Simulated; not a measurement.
# Formation energy and levels of the substitutional impurity Zr_Sn in SnO2 (P4_2/mnm)

Aim: at which Fermi levels does Zr_Sn in SnO2 (P4_2/mnm) change its charge? The model is a cell of 72 host atoms with 1 Sn taken out and 1 Zr put in.

Method: place-levels on r2SCAN runs: charge-transition levels and formation energies with image-charge correction and potential alignment at the atomic sites; PAW set soft_1.

**What experiment says.**

“Tunable Transparent Conductors Based on SnO2: Theoretical and Experimental Studies of Codoping” (2024, pmc:11656248) quotes from earlier work for SnO2, rutile (undoped SnO2, value from earlier experiment): band gap (band gap of undoped SnO2, quoted experimental value) about 3.6 eV [Literature value quoted in passing in the theory part as a benchmark; sample form …].

Most raw output is cut from this account.

## Step 1: Set-up

The cell holds 72 atoms: 23 Sn, 48 O and 1 Zr. Its edges and angles: a = 9.516 Å, b = 9.516 Å, c = 9.602 Å, α = 90.0°, β = 90.0°, γ = 90.0°. It derives from SnO2 (space group P4_2/mnm). Nearest the centre at fractional (0.500, 0.500, 0.667): Zr68 at 0.00 Å, O71 at 2.06 Å, O18 at 2.06 Å, O28 at 2.07 Å, O45 at 2.07 Å, O34 at 2.07 Å, O51 at 2.07 Å, Sn62 at 3.20 Å.

Coordinates:

The host's dielectric constants go in as inputs: (4.60, 4.60, 4.91) for the electrons alone, (13.48, 13.48, 10.42) with the ions, from a response run on this crystal (DFPT, PBEsol) at that run's own cell.

The cell's shortest repeat is 9.5 Å.

## Step 2: The runs of each charge state

A transition level is the Fermi level at which two charge states cost the same, so each charge needs its own total energy, at its own relaxed structure.

Each atom starts 0.05 Å or so off its site in a random direction: a symmetric start keeps its symmetry, and would miss off-centre moves and Jahn–Teller distortions. Forces are taken at one point at (¼, ¼, ¼). The cell holds 1 electron more than the neutral one, with a uniform background that keeps it neutral on the whole. The electron count is odd, so at least one spin is unpaired; this run locks the moment at 1 μB.

The sampling was tested on the host first: at the k-points planned (1x1x1 shifted 0.25 0.25 0.25) its energy lies 0.000 eV an atom from the dense-mesh value, under the bound of 0.02 eV set for this test; that bounds the host's error, not the defect's.

One of the inputs; charge, spin and start change from state to state.

qm1_M1.relax/input.yaml

```yaml
crystal:
  lattice:
    - [4.75775154, 0.0, 0.0]
    - [0.0, 4.75775154, 0.0]
    - [0.0, 0.0, 3.20068146]
  atoms:
    - { symbol: Sn, position: [0.5, 0.5, 0.5] }
    - { symbol: Sn, position: [0.0, 0.0, 0.0] }
    - { symbol: O, position: [0.19405723, 0.80594277, 0.5] }
    - { symbol: O, position: [0.80594277, 0.19405723, 0.5] }
    - { symbol: O, position: [0.30594277, 0.30594277, 0.0] }
    - { symbol: O, position: [0.69405723, 0.69405723, 0.0] }
  supercell: [2, 2, 3]
  defects: [{ substitution: { at: 67, symbol: Zr } }]
total_charge: -1
basis:
  ecutwfc: 500
  xc_grid: 2
hamiltonian:
  xc: r2scan
  pseudopotentials: { kind: paw, paw: { folder: soft_1 } }
kpoints:
  mp_grid: { grid: [1, 1, 1], shift: [0.25, 0.25, 0.25] }
magnetization:
  spin_polarized: true
  initial_magnetization: 1
  spin_locking: { lock_magnetization: hard }
scf:
  occupations: { method: fixed }
  max_iter: 60
output:
  forces: true
  charged_corrections: { epsilon: [4.6, 4.6, 4.91], static_epsilon: [13.48, 13.48, 10.42] }
relax:
  f_tol: 0.02
  max_steps: 80
  random_displacement: { amplitude: 0.05, seed: 8767 }
checkpoint:
  write: "../qm1_M1.relax.run"
  compress: false
  write_wavefunctions: true
  write_every: 100000
```

On the command line:

```console
$ dft run input.yaml --threads 4 --pin off --max-ram 15073MiB --backend cpu --events-out ev --progress --plain --runs-dir out
```

Defect states can disperse in a cell of this size, so the energy is taken again at a 2×2×2 shifted mesh, on the relaxed structure.

The run of this state that the levels use, under r2SCAN:

qm1_M1.point/input.yaml

```yaml
crystal:
  checkpoint: "../qm1_M1.relax.run"
  host: checkpoint
total_charge: -1
basis:
  ecutwfc: 500
  xc_grid: 2
hamiltonian:
  xc: r2scan
  pseudopotentials: { kind: paw, paw: { folder: soft_1 } }
kpoints:
  mp_grid: { grid: [2, 2, 2], shift: [0.5, 0.5, 0.5] }
magnetization:
  spin_polarized: true
  initial_magnetization: 1
  spin_locking: { lock_magnetization: hard }
scf:
  occupations: { method: fermi_dirac, width: 0.01 }
  max_iter: 60
output:
  forces: true
  eigenvalues: true
  charged_corrections:
    epsilon: [4.6, 4.6, 4.91]
    static_epsilon: [13.48, 13.48, 10.42]
    defect_position: [0.5, 0.5, 0.666667]
  eigenstates: { localisation: true }
  populations: true
  efg: {}
  band_densities: [{ bands: [v1, v1] }, { bands: [c1, c1] }]
  write_density: true
  write_potential: true
  volumetric_format: npy
  elf: true
checkpoint:
  read: "../qm1_M1.relax.run"
  write: "../qm1_M1.point.run"
  compress: false
  write_wavefunctions: false
  write_every: 100000
```

Relaxations under r2SCAN at one point at (¼, ¼, ¼); times on 4 threads of Arm Neoverse V1, shared host:

| charge | moment (μB) | occupations | outcome | steps | largest displacement against the far atoms (Å) | time |
| --- | --- | --- | --- | --- | --- | --- |
| −1 | 1 | fixed | converged | 5 | 0.03 | 7.2 min |
| 0 | 0 | fixed | converged | 5 | 0.03 | 2.9 min |
| +1 | 1 | fixed | converged | 4 | 0.03 | 5.8 min |

Single points under r2SCAN at a 2×2×2 shifted mesh; times on 4 threads of Arm Neoverse V1, shared host:

| charge | moment (μB) | occupations | outcome | time |
| --- | --- | --- | --- | --- |
| −1 | 1 | fermi-dirac | converged | 7.9 min |
| 0 | 0 | fermi-dirac | converged | 3 min |
| +1 | 1 | fermi-dirac | converged | 7.3 min |

Distances (Å) from Zr68 to the nearest atoms after relaxation with r2SCAN:

| charge | moment (μB) | 1. | 2. | 3. | 4. | 5. | 6. |
| --- | --- | --- | --- | --- | --- | --- | --- |
| −1 | 1 | O 2.08 | O 2.08 | O 2.09 | O 2.09 | O 2.09 | O 2.09 |
| 0 | 0 | O 2.09 | O 2.09 | O 2.09 | O 2.09 | O 2.09 | O 2.09 |
| +1 | 1 | O 2.09 | O 2.09 | O 2.10 | O 2.10 | O 2.10 | O 2.10 |

## Step 3: Placing the levels, r2SCAN

A charged cell interacts with its images and the background, and its potential has another zero than the host's. place-levels removes the first by a point-charge model, screened by the static dielectric constant since the ions have relaxed around the charge, and the second by comparing potentials at atoms far from the defect.

The host is a run of the defect-free crystal in the same cutoffs, grids and k-points, so that basis and sampling errors cancel in part in the differences. The host is run in a cell of 6 atoms on a matching mesh. Its band edges are searched through the zone by a band path, so the gap is smaller than, or equal to, that on the mesh. Chemical potentials are energies per atom of Sn (alpha-Sn (diamond)) and Zr (hcp), run with the same functional and cutoff.

levels.point.yaml

```yaml
host:
  run: host.point.run
states: [qm1_M1.point.run, q0.point.run, qp1_M1.point.run]
geometry_from:
  qm1_M1.point.run: qm1_M1.relax.run
  q0.point.run: q0.relax.run
  qp1_M1.point.run: qp1_M1.relax.run
  host.point.run: host.relax.run
chemical_potentials:
  Sn:
    energy: -6038.703821
    dataset: <sha256 of the dataset>
  Zr:
    energy: -4195.051571
    dataset: "<sha256 of the dataset>"
epsilon: [4.6, 4.6, 4.91]
static_epsilon: [13.48, 13.48, 10.42]
vertical:
  - { from: qm1_M1.point.run, to: qm1_M1.point_neutral.run }
  - { from: qp1_M1.point.run, to: qp1_M1.point_neutral.run }
```

On the command line:

```console
$ dft place-levels levels.point.yaml -- --threads 4 --pin off --max-ram 15073MiB
```

The job ended after 0.45 s (4 threads of Arm Neoverse V1, shared host).

Levels between the charges placed, in eV above the valence top:

|  | gap (eV) | (+1/0) | (0/−1) |
| --- | --- | --- | --- |
| r2SCAN | 1.80 | 0.00 | 1.81 |

Corrections by state:

| charge | moment (μB) | image terms and alignment (eV) | band filling (eV) | ε used | over the lowest of its charge, as the program ranks them, band filling apart (eV) |
| --- | --- | --- | --- | --- | --- |
| +1 | 1.0 | 0.104 | -0.236 | principal values (10.42, 13.48, 13.48) | 0.000 |
| 0 | 0.0 | 0.000 | - | - | 0.000 |
| −1 | 1.0 | 0.047 | -1.230 | principal values (10.42, 13.48, 13.48) | 0.000 |

The charged structures listed were also run neutral, and place-levels reads from each pair, by the potential or the spins, how wide the charge is by which they differ; that can be the carrier of either run.

| charge | rms radius (Å) | spread where it is widest against the cell (Å) | wide from (Å) | reading |
| --- | --- | --- | --- | --- |
| +1 | 7.9 | 4.60 | 1.65 | wide |
| −1 | 6.5 | 3.94 | 1.66 | wide |

The neutral runs of these pairs need not share the spin of the lowest neutral state, and very wide values only mean spread over the cell.

From the program's caveats on the states, each cut to its opening words:

- charge +1 (1 μB): it parts from the run at its places by a charge that spreads by about 4.6 Å along one vector (1.6 Å or more is wide), by its potential at epsilon [4.6, 4.6, [...]
- charge +1 (1 μB): a band-filling correction moves a carrier to the host's band edge, which changes its energy by -0.236 eV
- charge +1 (1 μB), −1 (1 μB): flagged: stability check not made
- charge −1 (1 μB): it parts from the run at its places by a charge that spreads by about 3.9 Å along one vector (1.7 Å or more is wide), by its potential at epsilon [4.6, 4.6, [...]
- charge −1 (1 μB): a band-filling correction moves a carrier to the host's band edge, which changes its energy by -1.230 eV

The host's formation energy from the elements is -1.867 eV per atom; it sets how far the chemical potentials can move.

Formation energies (eV), O-rich (Δμ(O) = 0.00 eV, Δμ(Sn) = -5.60 eV, Δμ(Zr) = 0.00 eV):

| charge | Fermi level at the valence top | at the conduction bottom |
| --- | --- | --- |
| +1 | -10.79 | -8.99 |
| 0 | -10.79 | -10.79 |
| −1 | -8.98 | -10.78 |

Formation energies (eV), Sn-rich (Δμ(Sn) = 0.00 eV, Δμ(O) = -2.80 eV, Δμ(Zr) = 0.00 eV):

| charge | Fermi level at the valence top | at the conduction bottom |
| --- | --- | --- |
| +1 | -5.18 | -3.39 |
| 0 | -5.19 | -5.19 |
| −1 | -3.38 | -5.17 |

## Step 4: Effect of the sampling

The relaxations' own energies give the levels at their sampling, for comparison.

levels.relax_mesh.yaml

```yaml
host:
  run: host.relax.run
states: [qm1_M1.relax.run, q0.relax.run, qp1_M1.relax.run]
chemical_potentials:
  Sn:
    energy: -6038.703821
    dataset: <sha256 of the dataset>
  Zr:
    energy: -4195.051571
    dataset: "<sha256 of the dataset>"
```

On the command line:

```console
$ dft place-levels levels.relax_mesh.yaml -- --threads 4 --pin off --max-ram 15073MiB
```

Run time: 0.14 s. Hardware: 4 threads.

Levels between neighbouring charges, in eV above the valence top:

|  | gap (eV) | (+1/0) | (0/−1) |
| --- | --- | --- | --- |
| one point at (¼, ¼, ¼) | 1.80 | -0.01 | 1.81 |
| a 2×2×2 shifted mesh | 1.80 | 0.00 | 1.81 |

Going from one point at (¼, ¼, ¼) to a 2×2×2 shifted mesh moves formation energies against the elements by up to 0.00 eV; band-filling terms, which differ between samplings, are in these energies.

## Step 5: Results

| Item | Value |
| --- | --- |
| gap of the host | 1.80 eV (r2SCAN) |
| level (plus 1/0) | 0.00 eV below the valence top (-0.24 eV above the valence top without the band-filling term) |
| level (0/minus 1) | 1.81 eV above the valence top, past the conduction bottom (3.04 eV above the valence top without the band-filling term) |
| lowest of the charges placed, just above the valence top (0.02 eV) | 0 |
| lowest of the charges placed, just below the conduction bottom (0.02 eV) | 0 |
| lowest formation energy at mid-gap of the charges run, O-rich | -10.79 eV |
| lowest formation energy at mid-gap of the charges run, Sn-rich | -5.19 eV |

In words: Of the charges placed (−1, 0 and +1), 0 is the lowest from 0.02 eV above the valence top to 0.02 eV below the conduction bottom, a gap of 1.80 eV. States placed: +1 at 1 μB; 0 at 0 μB; −1 at 1 μB. Other spin states or structures, where not listed, weren't placed. The program finds carriers beyond a band edge of the host and adds a band-filling term at charge −1 (-1.23 eV) and +1 (-0.24 eV); steps to such a charge show no bound level, and a defect level inside a band would be read the same way. Zr is taken at its element; compounds, which aren't counted here, bound the chemical potentials and would shift these formation energies. The lowest formation energy (O-rich and Sn-rich) is negative across the gap, so the defect would form by itself: these chemical potentials lie beyond what competing compounds allow, or the host is unstable against it. Going from one point at (¼, ¼, ¼) to a 2×2×2 shifted mesh moves formation energies against the elements by up to 0.00 eV; band-filling terms, which differ between samplings, are in these energies. What this leaves open: r2SCAN makes the gap too small and tends to spread out bound carriers; where a gas molecule sets a chemical potential or the host's formation energy, its binding is uncorrected; spin–orbit coupling, which can matter with heavy atoms, is left out.

Calculation against experiment:

| quantity | measured | r2SCAN |
| --- | --- | --- |
| band gap (least gap of the host) (eV) | 3.6 | 1.80 (-1.80 eV) |

Measured values from pmc:11656248 (2024).

Verdict: The band gap is off by -1.80 eV. Local and semilocal functionals usually give gaps below the measured ones. Spin-orbit coupling, left out here, can change the gap with such heavy elements. Zero-point and thermal motion shift the measured gap.

[Logs are printed without paths, hosts, clocks, repeated set-up lines and the standing remarks that a program may print on its own settings, such as how far it seeks lower states.]

[Hosts, paths, dates, database ids (printed as entryN), source tags and the programs' standing remarks are cut or masked in the printed files.]

[Where a table of states has a column of steps, it counts the stored structures, which are thinned; the runs took as many ionic steps or more.]

[A defect's name tells the site on which it was built; relaxed atoms can leave that site.]

[For some hosts the program warned that the k-mesh of the response run may be too coarse for force constants and the static dielectric constant; such warnings are not shown here.]
